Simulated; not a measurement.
# Br_N in AlN (P6_3mc), charge 0

Wanted: the geometry of Br_N at charge 0 in AlN (P6_3mc), and the states that it brings. We take a cell of 72 host atoms with 1 N taken out and 1 Br put in.

Method: plane-wave PAW DFT, r2SCAN; relaxation and single points of a defect supercell.

### 1. Set-up

The cell holds 72 atoms: 36 Al, 35 N and 1 Br. Its edges and angles: a = 9.320 Å, b = 9.320 Å, c = 9.956 Å, α = 90.0°, β = 90.0°, γ = 120.0°. It derives from AlN (space group P6_3mc). Nearest the centre at fractional (0.556, 0.444, 0.440): Br35 at 0.00 Å, Al26 at 1.89 Å, Al58 at 1.89 Å, Al34 at 1.89 Å, Al33 at 1.90 Å, N28 at 3.07 Å, N32 at 3.07 Å, N60 at 3.07 Å.

Coordinates:

```xyz
72
Lattice="9.3196 0.0000 0.0000 -4.6598 8.0710 0.0000 0.0000 0.0000 9.9565" Properties=species:S:1:pos:R:3 pbc="T T T"
Al    1.5533    0.8968    2.4852
Al    0.0000    1.7936    4.9743
N     1.5533    0.8968    4.3848
N     0.0000    1.7936    1.8957
Al    1.5533    0.8968    7.4634
Al    0.0000    1.7936    9.9525
N     1.5533    0.8968    9.3631
N     0.0000    1.7936    6.8739
Al    0.0000    3.5871    2.4852
Al   -1.5533    4.4839    4.9743
N     0.0000    3.5871    4.3848
N    -1.5533    4.4839    1.8957
Al    0.0000    3.5871    7.4634
Al   -1.5533    4.4839    9.9525
N     0.0000    3.5871    9.3631
N    -1.5533    4.4839    6.8739
Al   -1.5533    6.2774    2.4852
Al   -3.1065    7.1742    4.9743
N    -1.5533    6.2774    4.3848
N    -3.1065    7.1742    1.8957
Al   -1.5533    6.2774    7.4634
Al   -3.1065    7.1742    9.9525
N    -1.5533    6.2774    9.3631
N    -3.1065    7.1742    6.8739
Al    4.6598    0.8968    2.4852
Al    3.1065    1.7936    4.9743
N     4.6598    0.8968    4.3848
N     3.1065    1.7936    1.8957
Al    4.6598    0.8968    7.4634
Al    3.1065    1.7936    9.9525
N     4.6598    0.8968    9.3631
N     3.1065    1.7936    6.8739
Al    3.1065    3.5871    2.4852
Al    1.5533    4.4839    4.9743
Br    3.1065    3.5871    4.3848
N     1.5533    4.4839    1.8957
Al    3.1065    3.5871    7.4634
Al    1.5533    4.4839    9.9525
N     3.1065    3.5871    9.3631
N     1.5533    4.4839    6.8739
Al    1.5533    6.2774    2.4852
Al    0.0000    7.1742    4.9743
N     1.5533    6.2774    4.3848
N     0.0000    7.1742    1.8957
Al    1.5533    6.2774    7.4634
Al    0.0000    7.1742    9.9525
N     1.5533    6.2774    9.3631
N     0.0000    7.1742    6.8739
Al    7.7663    0.8968    2.4852
Al    6.2130    1.7936    4.9743
N     7.7663    0.8968    4.3848
N     6.2130    1.7936    1.8957
Al    7.7663    0.8968    7.4634
Al    6.2130    1.7936    9.9525
N     7.7663    0.8968    9.3631
N     6.2130    1.7936    6.8739
Al    6.2130    3.5871    2.4852
Al    4.6598    4.4839    4.9743
N     6.2130    3.5871    4.3848
N     4.6598    4.4839    1.8957
Al    6.2130    3.5871    7.4634
Al    4.6598    4.4839    9.9525
N     6.2130    3.5871    9.3631
N     4.6598    4.4839    6.8739
Al    4.6598    6.2774    2.4852
Al    3.1065    7.1742    4.9743
N     4.6598    6.2774    4.3848
N     3.1065    7.1742    1.8957
Al    4.6598    6.2774    7.4634
Al    3.1065    7.1742    9.9525
N     4.6598    6.2774    9.3631
N     3.1065    7.1742    6.8739
```

The host's dielectric constants go in as inputs: (4.49, 4.49, 4.72) for the electrons alone, (8.15, 8.15, 9.65) with the ions, computed on the host (DFPT, PBEsol, on the r2SCAN cell), and a cell off the functional's own equilibrium shifts the ionic part.

The cell's shortest repeat is 9.3 Å.

### 2. Geometry, r2SCAN

Random displacements of about 0.05 Å break the site symmetry at the start, so that the relaxation can reach a distorted minimum if there is one. Forces are taken at one point at (¼, ¼, ¼).

Input file q0.relax/input.yaml:

```yaml
crystal:
  lattice:
    - [3.10652185, 3.0e-08, 0.0]
    - [-1.55326095, 2.69032682, 0.0]
    - [0.0, 0.0, 4.97823886]
  atoms:
    - { symbol: Al, position: [0.66666667, 0.33333333, 0.49920333] }
    - { symbol: Al, position: [0.33333333, 0.66666667, 0.99920333] }
    - { symbol: "N", position: [0.66666667, 0.33333333, 0.88079667] }
    - { symbol: "N", position: [0.33333333, 0.66666667, 0.38079667] }
  supercell: [3, 3, 2]
  defects: [{ substitution: { at: 34, symbol: Br } }]
basis:
  ecutwfc: 500
  xc_grid: 2
hamiltonian:
  xc: r2scan
  pseudopotentials: { kind: paw, paw: { folder: soft_1 } }
kpoints:
  mp_grid: { grid: [1, 1, 1], shift: [0.25, 0.25, 0.25] }
scf:
  occupations: { method: fixed }
  max_iter: 80
output:
  forces: true
  charged_corrections: { epsilon: [4.49, 4.49, 4.72], static_epsilon: [8.15, 8.15, 9.65] }
relax:
  f_tol: 0.02
  max_steps: 80
  random_displacement: { amplitude: 0.05, seed: 6616 }
checkpoint:
  write: "../q0.relax.run"
  compress: false
  write_wavefunctions: true
  write_every: 100000
```

Started as:

```console
> dft run input.yaml --threads 4 --pin off --max-ram 7536MiB --backend cpu --events-out ev --progress --plain --runs-dir out
```

Numbers of over 12 decimals in the logs are rounded to 6 here.

Output:

```text
[... repeated set-up lines and file paths are left out, and long positions are rounded to six places ...]
Engine: dft, aarch64-unknown-linux-gnu
Pseudopotentials: kind: paw
Pseudopotential: Al, paw, valence charge 3, recommended cutoff 500 eV (meta_gga), soft_1/Al.paw
Pseudopotential: N, paw, valence charge 5, recommended cutoff 500 eV (meta_gga), soft_1/N.paw
Pseudopotential: Br, paw, valence charge 7, recommended cutoff 500 eV (meta_gga), soft_1/Br.paw
Functional definition: r2SCAN
  parameter k0 = 0.174
  parameter k1 = 0.065
  parameter a1 = 4.9479
  exchange = r2scan_x(k0 = k0, k1 = k1, a1 = a1)
  correlation = r2scan_c
Crystal: 72 atoms, lattice volume = 748.907 Å³
Basis set: ecut = 500 eV, 18913 PW (Γ), exchange–correlation on 144×144×150 points (8 copies of the dense FFT grid, shifted against one another)
Bands: 217, of which v1, the nominal top of the filled ones, is band 145 counted from 1 (144 counted from 0)
Symmetry: 1 space group operations
k-points: 1
Non-local potential: Al, projectors of the file, l = 0: 2, l = 1: 2, l = 2: 1
Non-local potential: N, projectors of the file, l = 0: 2, l = 1: 2, l = 2: 1
Non-local potential: Br, projectors of the file, l = 0: 2, l = 1: 2, l = 2: 2
PAW form: soft (Blöchl's): semilocal exchange-correlation on the pseudo side does not see the compensation charge
PAW frozen core: Al, regenerated for the run's functional (the file was generated under x = pbe(κ = 0.804, μ = 0.219515), c = pbe(β = 0.066725))
PAW frozen core: N, regenerated for the run's functional (the file was generated under x = pbe(κ = 0.804, μ = 0.219515), c = pbe(β = 0.066725))
PAW frozen core: Br, regenerated for the run's functional (the file was generated under x = pbe(κ = 0.804, μ = 0.219515), c = pbe(β = 0.066725))
PAW one-centre angular grid: Al, 302 points (default); XC on 160 Gauss nodes
PAW one-centre angular grid: N, 302 points (default); XC on 160 Gauss nodes
PAW one-centre angular grid: Br, 302 points (default); XC on 160 Gauss nodes
Initial density: superposition of atomic densities (chi_scale 0.1, normalization cell, long waves kept (reshape's long-wave potential 0.03 eV rms))
Initial wavefunctions: pseudopotential atomic-orbital guess
Functional: x = r2scan, c = r2scan; τ floored in thin density (d = 2e-4 eV/Å³)
SCF iter   1: F=—  HF=-35849.753217 eV  |F-HF|=—  |Δ(HF+E_count)|=         —  Δρ=1.36e-1  dr2=1.81e2  dr2_τ=1.97e1  ethr=3.10e-3  ⟨swp⟩=4.0  Hψ=748  notcnv=0  defer=66
preconditioner: auto → Resta (q_TF=auto, 2.329 Å⁻¹)  ε∞=3.3  [insulator: Δε(μ)=0.189 eV  Ē_g=15.180 eV  n_scr=156 (ndim 8)  ℏωp=23.0 eV  f_vac=0.000  ε∞_Penn≈3.3]
SCF iter   2: F=—  HF=-35807.886174 eV  |F-HF|=—  |Δ(HF+E_count)|=    4.19e1  Δρ=4.77e-2  dr2=1.13e1  dr2_τ=4.14e0  ethr=3.10e-3  ⟨swp⟩=4.0  Hψ=381  notcnv=0  defer=69
SCF iter   3: F=—  HF=-35811.373379 eV  |F-HF|=—  |Δ(HF+E_count)|=    3.49e0  Δρ=2.57e-2  dr2=3.34e0  dr2_τ=1.56e-1  ethr=3.10e-3  ⟨swp⟩=3.0  Hψ=374  notcnv=0  defer=68
SCF iter   4: F=—  HF=-35812.020594 eV  |F-HF|=—  |Δ(HF+E_count)|=   6.47e-1  Δρ=1.08e-2  dr2=1.56e0  dr2_τ=4.53e-2  ethr=1.15e-3  ⟨swp⟩=3.0  Hψ=375  notcnv=0  defer=70
SCF iter   5: F=—  HF=-35811.782939 eV  |F-HF|=—  |Δ(HF+E_count)|=   2.38e-1  Δρ=5.01e-3  dr2=3.17e-1  dr2_τ=3.05e-3  ethr=5.39e-4  ⟨swp⟩=3.0  Hψ=262  notcnv=0  defer=70
SCF iter   6: F=—  HF=-35811.783342 eV  |F-HF|=—  |Δ(HF+E_count)|=   4.03e-4  Δρ=5.03e-3  dr2=3.32e-1  dr2_τ=3.74e-3  ethr=1.09e-4  ⟨swp⟩=3.0  Hψ=298  notcnv=0  defer=70
SCF iter   7: F=—  HF=-35811.768413 eV  |F-HF|=—  |Δ(HF+E_count)|=   1.49e-2  Δρ=2.69e-3  dr2=9.17e-2  dr2_τ=2.04e-4  ethr=1.09e-4  ⟨swp⟩=2.0  Hψ=152  notcnv=0  defer=70
SCF iter   8: F=—  HF=-35811.765812 eV  |F-HF|=—  |Δ(HF+E_count)|=   2.60e-3  Δρ=7.12e-4  dr2=6.88e-3  dr2_τ=3.56e-5  ethr=3.16e-5  ⟨swp⟩=2.0  Hψ=151  notcnv=0  defer=70
SCF iter   9: F=—  HF=-35811.765266 eV  |F-HF|=—  |Δ(HF+E_count)|=   5.46e-4  Δρ=3.44e-4  dr2=1.42e-3  dr2_τ=2.81e-5  ethr=2.37e-6  ⟨swp⟩=2.0  Hψ=328  notcnv=0  defer=70
SCF iter  10: F=—  HF=-35811.765229 eV  |F-HF|=—  |Δ(HF+E_count)|=   3.61e-5  Δρ=9.55e-5  dr2=7.65e-5  dr2_τ=1.16e-6  ethr=4.89e-7  ⟨swp⟩=2.0  Hψ=150  notcnv=0  defer=70
SCF iter  11: F=-35811.765227 eV  HF=-35811.765230 eV  |F-HF|=2.83e-6  |Δ(HF+E_count)|=   1.73e-7  Δρ=2.67e-5  dr2=6.11e-6  dr2_τ=6.00e-7  ethr=3.45e-9  ⟨swp⟩=3.0  Hψ=769  notcnv=0
SCF 1 converged in 11 iterations: F = -35811.765227 eV  dr2 = 6.11e-6
  greatest PAW one-centre occupation: 0.958 electrons in one spin orbital (limit 2), on the Br atom at site 34 (counted from 0), in its partial waves of l = 0
relax step   1: F+E_penalty+E_count = -35811.76522681 eV  Δ(F+E_penalty+E_count) = +0.000e0 eV  max|allowed force component| = 1.482e1 eV/Å  Δτ_max = 0.0000 Å  (11 SCF iters, dr2 threshold 1.00e-5 eV, accepted)
[... the SCF cycles and remarks between the steps are left out from here to the last step ...]
relax step   2: F+E_penalty+E_count = -35819.43665144 eV  Δ(F+E_penalty+E_count) = -7.671e0 eV  max|allowed force component| = 4.988e0 eV/Å  Δτ_max = 0.1949 Å  (6 SCF iters, dr2 threshold 1.00e-4 eV, accepted)
relax step   3: F+E_penalty+E_count = -35822.41784113 eV  Δ(F+E_penalty+E_count) = -2.981e0 eV  max|allowed force component| = 1.764e0 eV/Å  Δτ_max = 0.1959 Å  (7 SCF iters, dr2 threshold 1.00e-4 eV, accepted)
relax step   4: F+E_penalty+E_count = -35822.86251206 eV  Δ(F+E_penalty+E_count) = -4.447e-1 eV  max|allowed force component| = 1.054e0 eV/Å  Δτ_max = 0.2000 Å  (7 SCF iters, dr2 threshold 1.00e-4 eV, accepted)
relax step   5: F+E_penalty+E_count = -35823.13640409 eV  Δ(F+E_penalty+E_count) = -2.739e-1 eV  max|allowed force component| = 9.509e-1 eV/Å  Δτ_max = 0.0826 Å  (7 SCF iters, dr2 threshold 1.00e-4 eV, accepted)
relax step   6: F+E_penalty+E_count = -35823.64467081 eV  Δ(F+E_penalty+E_count) = -5.083e-1 eV  max|allowed force component| = 1.264e0 eV/Å  Δτ_max = 0.1902 Å  (7 SCF iters, dr2 threshold 1.00e-4 eV, accepted)
relax step   7: F+E_penalty+E_count = -35823.95267081 eV  Δ(F+E_penalty+E_count) = -3.080e-1 eV  max|allowed force component| = 1.100e0 eV/Å  Δτ_max = 0.1063 Å  (7 SCF iters, dr2 threshold 1.00e-4 eV, accepted)
relax step   8: F+E_penalty+E_count = -35824.20674912 eV  Δ(F+E_penalty+E_count) = -2.541e-1 eV  max|allowed force component| = 9.058e-1 eV/Å  Δτ_max = 0.1053 Å  (10 SCF iters, dr2 threshold 1.00e-4 eV, accepted)
relax step   9: F+E_penalty+E_count = -35823.59544943 eV  Δ(F+E_penalty+E_count) = +6.113e-1 eV  max|allowed force component| = 2.480e0 eV/Å  Δτ_max = 0.1858 Å  (8 SCF iters, dr2 threshold 1.00e-4 eV, rejected (line search))
relax step  10: F+E_penalty+E_count = -35824.37157804 eV  Δ(F+E_penalty+E_count) = -1.648e-1 eV  max|allowed force component| = 5.614e-1 eV/Å  Δτ_max = 0.0690 Å  (12 SCF iters, accepted)
relax step  11: F+E_penalty+E_count = -35824.54810969 eV  Δ(F+E_penalty+E_count) = -1.765e-1 eV  max|allowed force component| = 1.204e0 eV/Å  Δτ_max = 0.0711 Å  (7 SCF iters, dr2 threshold 1.00e-4 eV, accepted)
relax step  12: F+E_penalty+E_count = -35824.16255074 eV  Δ(F+E_penalty+E_count) = +3.856e-1 eV  max|allowed force component| = 3.968e0 eV/Å  Δτ_max = 0.1463 Å  (6 SCF iters, dr2 threshold 1.00e-4 eV, rejected (line search))
relax step  13: F+E_penalty+E_count = -35824.85678993 eV  Δ(F+E_penalty+E_count) = -3.087e-1 eV  max|allowed force component| = 5.930e-1 eV/Å  Δτ_max = 0.0709 Å  (8 SCF iters, accepted)
relax step  14: F+E_penalty+E_count = -35824.89116572 eV  Δ(F+E_penalty+E_count) = -3.438e-2 eV  max|allowed force component| = 7.696e-1 eV/Å  Δτ_max = 0.0725 Å  (5 SCF iters, dr2 threshold 8.53e-5 eV, accepted)
relax step  15: F+E_penalty+E_count = -35824.93347269 eV  Δ(F+E_penalty+E_count) = -4.231e-2 eV  max|allowed force component| = 1.144e-1 eV/Å  Δτ_max = 0.0235 Å  (4 SCF iters, dr2 threshold 1.00e-4 eV, accepted)
relax step  16: F+E_penalty+E_count = -35824.93673008 eV  Δ(F+E_penalty+E_count) = -3.257e-3 eV  max|allowed force component| = 6.158e-2 eV/Å  Δτ_max = 0.0073 Å  (5 SCF iters, dr2 threshold 8.18e-7 eV, accepted)
relax step  17: F+E_penalty+E_count = -35824.93229158 eV  Δ(F+E_penalty+E_count) = +4.438e-3 eV  max|allowed force component| = 1.280e-1 eV/Å  Δτ_max = 0.0246 Å  (6 SCF iters, rejected (line search))
relax step  18: F+E_penalty+E_count = -35824.93824176 eV  Δ(F+E_penalty+E_count) = -1.512e-3 eV  max|allowed force component| = 2.108e-2 eV/Å  Δτ_max = 0.0105 Å  (6 SCF iters, accepted)
SCF iter   1: F=—  HF=-35824.938860 eV  |F-HF|=—  |Δ(HF+E_count)|=         —  Δρ=6.29e-5  dr2=3.57e-5  dr2_τ=1.09e-4  ethr=1.89e-7  ⟨swp⟩=4.0  Hψ=422  notcnv=0  defer=70
SCF iter   2: F=—  HF=-35824.938339 eV  |F-HF|=—  |Δ(HF+E_count)|=   5.21e-4  Δρ=3.60e-5  dr2=1.02e-5  dr2_τ=2.48e-7  ethr=1.23e-8  ⟨swp⟩=2.0  Hψ=370  notcnv=0  defer=65
SCF iter   3: F=—  HF=-35824.938338 eV  |F-HF|=—  |Δ(HF+E_count)|=   1.54e-6  Δρ=1.18e-5  dr2=9.72e-7  dr2_τ=2.01e-7  ethr=3.52e-9  ⟨swp⟩=2.0  Hψ=297  notcnv=0  defer=65
SCF iter   4: F=-35824.938338 eV  HF=-35824.938338 eV  |F-HF|=1.46e-8  |Δ(HF+E_count)|=   7.76e-8  Δρ=3.36e-6  dr2=6.07e-8  dr2_τ=4.91e-9  ethr=3.45e-11  ⟨swp⟩=3.0  Hψ=807  notcnv=0
SCF 19 converged in 4 iterations: F = -35824.938338 eV  dr2 = 6.07e-8
relax step  19: F+E_penalty+E_count = -35824.93833775 eV  Δ(F+E_penalty+E_count) = -9.599e-5 eV  max|allowed force component| = 1.147e-2 eV/Å  Δτ_max = 0.0026 Å  (4 SCF iters, accepted)
NSCF: frozen V_eff on 1 k-points
the band table was solved once a step of the walk had ended and its energy, with any forces and stress, was formed, with the checks that follow a solve (1183 applications of the Hamiltonian). They found nothing against the state; [...]
iter 1 solved again at ethr=2.09e-11 eV; its pass at ethr=3.10e-3 eV (dr2=6.06e-8 eV) is discarded
SCF iter   1: F=—  HF=-35824.938338 eV  |F-HF|=—  |Δ(HF+E_count)|=         —  Δρ=3.36e-6  dr2=6.07e-8  dr2_τ=4.91e-9  ethr=2.09e-11  ⟨swp⟩=1.0  Hψ=604  notcnv=0
SCF iter   2: F=-35824.938338 eV  HF=-35824.938338 eV  |F-HF|=8.49e-9  |Δ(HF+E_count)|=   1.80e-8  Δρ=1.86e-6  dr2=1.85e-8  dr2_τ=8.43e-10  ethr=2.09e-11  ⟨swp⟩=3.0  Hψ=511  notcnv=0
SCF 20 converged in 2 iterations: F = -35824.938338 eV  dr2 = 1.85e-8
NSCF: frozen V_eff on 1 k-points
the band table was solved once a step of the walk had ended and its energy, with any forces and stress, was formed, with the checks that follow a solve (774 applications of the Hamiltonian). They found nothing against the state; [...]
SCF converged after 2 iterations
Free energy (F): -35824.938338 eV
Harris-Foulkes:  -35824.938338 eV  (|F-HF|=8.49e-9)
Internal energy: -35824.938338 eV  (E = F + TS)
E sigma→0 (E₀):  -35824.938338 eV
Fermi energy:    11.236645 eV
--- Per-component energies (eV) ---
  E_band       = 466.798675
  E_kinetic    = 5712.106227
  E_local      = -7474.279558  (includes V_loc(G=0)·N_el)
  E_nonlocal   = 1595.192603
  E_hartree    = 2786.650184
  E_xc         = -3602.136200
  E_vxc        = -4294.228147  (∫ρ·V_xc dr)
  E_paw        = -23989.502589  (= ΣΔE_a)
  E_vpaw       = -872.829981  (= ΣTr[D̂ρ^β])
  E_aug_tail   = 0.000295  (compensation charges beyond the density's cutoff)
  E_vtau       = 227.536709  (kinetic-family band-sum trace: ∫τ·v_τ [+ j·A + Jᵃ·Aᵃ] dr)
  E_ewald      = -10849.612446
  E_core_change = -3.356853  (= ΣΔE_core)
  E_smearing   = -0.000000  (= −TS)
  E_closure    = 0.000000  (closes the sum)
  Σ components = -35824.938338   (vs F -35824.938338, Δ=0.00e0)
--- Forces (eV/Å), atoms counted from 1 ---
  atom   1  Al     0.00172651    -0.00016164     0.00101307
  atom   2  Al     0.00165996     0.00140847    -0.00094330
  [... 23 atoms left out ...]
  atom  26  Al    -0.00044675     0.00602217     0.00256070
  [... 1 atom left out ...]
  atom  28  N     -0.00108588    -0.00087752    -0.00240439
  [... 3 atoms left out ...]
  atom  32  N      0.00047188     0.00052823     0.00131142
  atom  33  Al     0.00099511     0.00246523    -0.00509968
  atom  34  Al     0.00049495     0.00143147     0.00016546
  atom  35  Br    -0.00173009     0.00222891     0.00561346
  [... 4 atoms left out ...]
  atom  40  N      0.00105498    -0.00043395     0.00220402
  [... 17 atoms left out ...]
  atom  58  Al    -0.00715106     0.00040853     0.00755951
  [... 1 atom left out ...]
  atom  60  N      0.00033691    -0.00097396    -0.00047668
  [... 3 atoms left out ...]
  atom  64  N     -0.00261105    -0.00219166     0.00304724
  [... 8 atoms left out ...]
  max |Σ_I F_I| component: 6.06e-2 eV/Å
--- Band table (eV) ---
  k-point 0: bands = ["-9.7509", "-8.6065", "-8.4072", "-8.2077", [... 209 left out ...] "18.0425", "18.1001", "18.1692", "18.2296"]
--- Relaxed structure (19 steps of the walk, 16 accepted, 0 SCFs on fresh bases) ---
  F+E_penalty+E_count = -35824.93833775 eV   max|allowed force component| = 1.147e-2 eV/Å
  atoms:
    - { symbol: Al, position: [0.221525, 0.110687, 0.248711] }
    - { symbol: Al, position: [0.110851, 0.222549, 0.499007] }
    [... 23 atoms left out ...]
    - { symbol: Al, position: [0.424027, 0.173758, 0.514814] }
    [... 1 atom left out ...]
    - { symbol: N, position: [0.442368, 0.215583, 0.185990] }
    [... 3 atoms left out ...]
    - { symbol: N, position: [0.444306, 0.220099, 0.697199] }
    - { symbol: Al, position: [0.556226, 0.444134, 0.189878] }
    - { symbol: Al, position: [0.407014, 0.593262, 0.522379] }
    - { symbol: Br, position: [0.552554, 0.447819, 0.436052] }
    [... 4 atoms left out ...]
    - { symbol: N, position: [0.446822, 0.553274, 0.703943] }
    [... 17 atoms left out ...]
    - { symbol: Al, position: [0.826622, 0.576461, 0.514741] }
    [... 1 atom left out ...]
    - { symbol: N, position: [0.784697, 0.558032, 0.186064] }
    [... 3 atoms left out ...]
    - { symbol: N, position: [0.780159, 0.556080, 0.697106] }
    [... 8 atoms left out ...]
```

The job ended after 3.5 min (4 threads of Arm Neoverse V2, shared host; peak memory 1.6 GiB).

The steps of the relaxation:

| step | energy less that of the first step (eV) | largest force component (eV/Å) |
| --- | --- | --- |
| 1 | 0.0000 | 14.8177 |
| 2 | -7.6714 | 4.9883 |
| 3 | -10.6526 | 1.7643 |
| 4 | -11.0973 | 1.0536 |
| 5 | -11.3712 | 0.9509 |
| 6 | -11.8794 | 1.2640 |
| 7 | -12.1874 | 1.0998 |
| 8 | -12.4415 | 0.9058 |
| 9 | -11.8302 | 2.4803 |
| 10 | -12.6064 | 0.5614 |
| 11 | -12.7829 | 1.2042 |
| 12 | -12.3973 | 3.9680 |
| 13 | -13.0916 | 0.5930 |
| 14 | -13.1259 | 0.7696 |
| 15 | -13.1682 | 0.1144 |
| 16 | -13.1715 | 0.0616 |
| 17 | -13.1671 | 0.1280 |
| 18 | -13.1730 | 0.0211 |
| 19 | -13.1731 | 0.0115 |

Relaxation steps 9, 12, 17 were tried and not accepted.

The atoms that moved most (Å, from the sites as typed, ahead of the random displacement, the mean shift of all atoms taken out):

| atom | dx | dy | dz | length |
| --- | --- | --- | --- | --- |
| Al34 | -0.527 | 0.303 | 0.224 | 0.648 |
| Al33 | 0.005 | -0.004 | -0.598 | 0.598 |
| Al26 | 0.033 | -0.392 | 0.148 | 0.421 |
| Al58 | 0.356 | 0.168 | 0.148 | 0.420 |
| Al42 | -0.023 | -0.224 | 0.064 | 0.235 |
| Al10 | 0.182 | 0.133 | 0.063 | 0.234 |
| N19 | -0.136 | 0.082 | -0.096 | 0.185 |
| N11 | 0.009 | -0.102 | -0.100 | 0.143 |

The largest force component ends at 0.0115 eV/Å, within the tolerance of 0.02 eV/Å. The energy fell by 13.17 eV, counted from the randomly displaced start.

Neighbours of Br35 at the end:

| atom | distance (Å) |
| --- | --- |
| Al58 | 2.348 |
| Al26 | 2.348 |
| Al33 | 2.452 |
| Al34 | 2.501 |
| N43 | 3.053 |
| N11 | 3.054 |
| N36 | 3.102 |
| N60 | 3.116 |
| N28 | 3.117 |
| N3 | 3.120 |
| N67 | 3.123 |
| N40 | 3.165 |

(Continued in part 2 of 2.)

[Logs are printed without paths, hosts, clocks, repeated set-up lines and the standing remarks that a program may print on its own settings, such as how far it seeks lower states.]

[Hosts, paths, dates, database ids (printed as entryN), source tags and the programs' standing remarks are cut or masked in the printed files.]

[A defect's name tells the site on which it was built; relaxed atoms can leave that site.]

[For some hosts the program warned that the k-mesh of the response run may be too coarse for force constants and the static dielectric constant; such warnings are not shown here.]
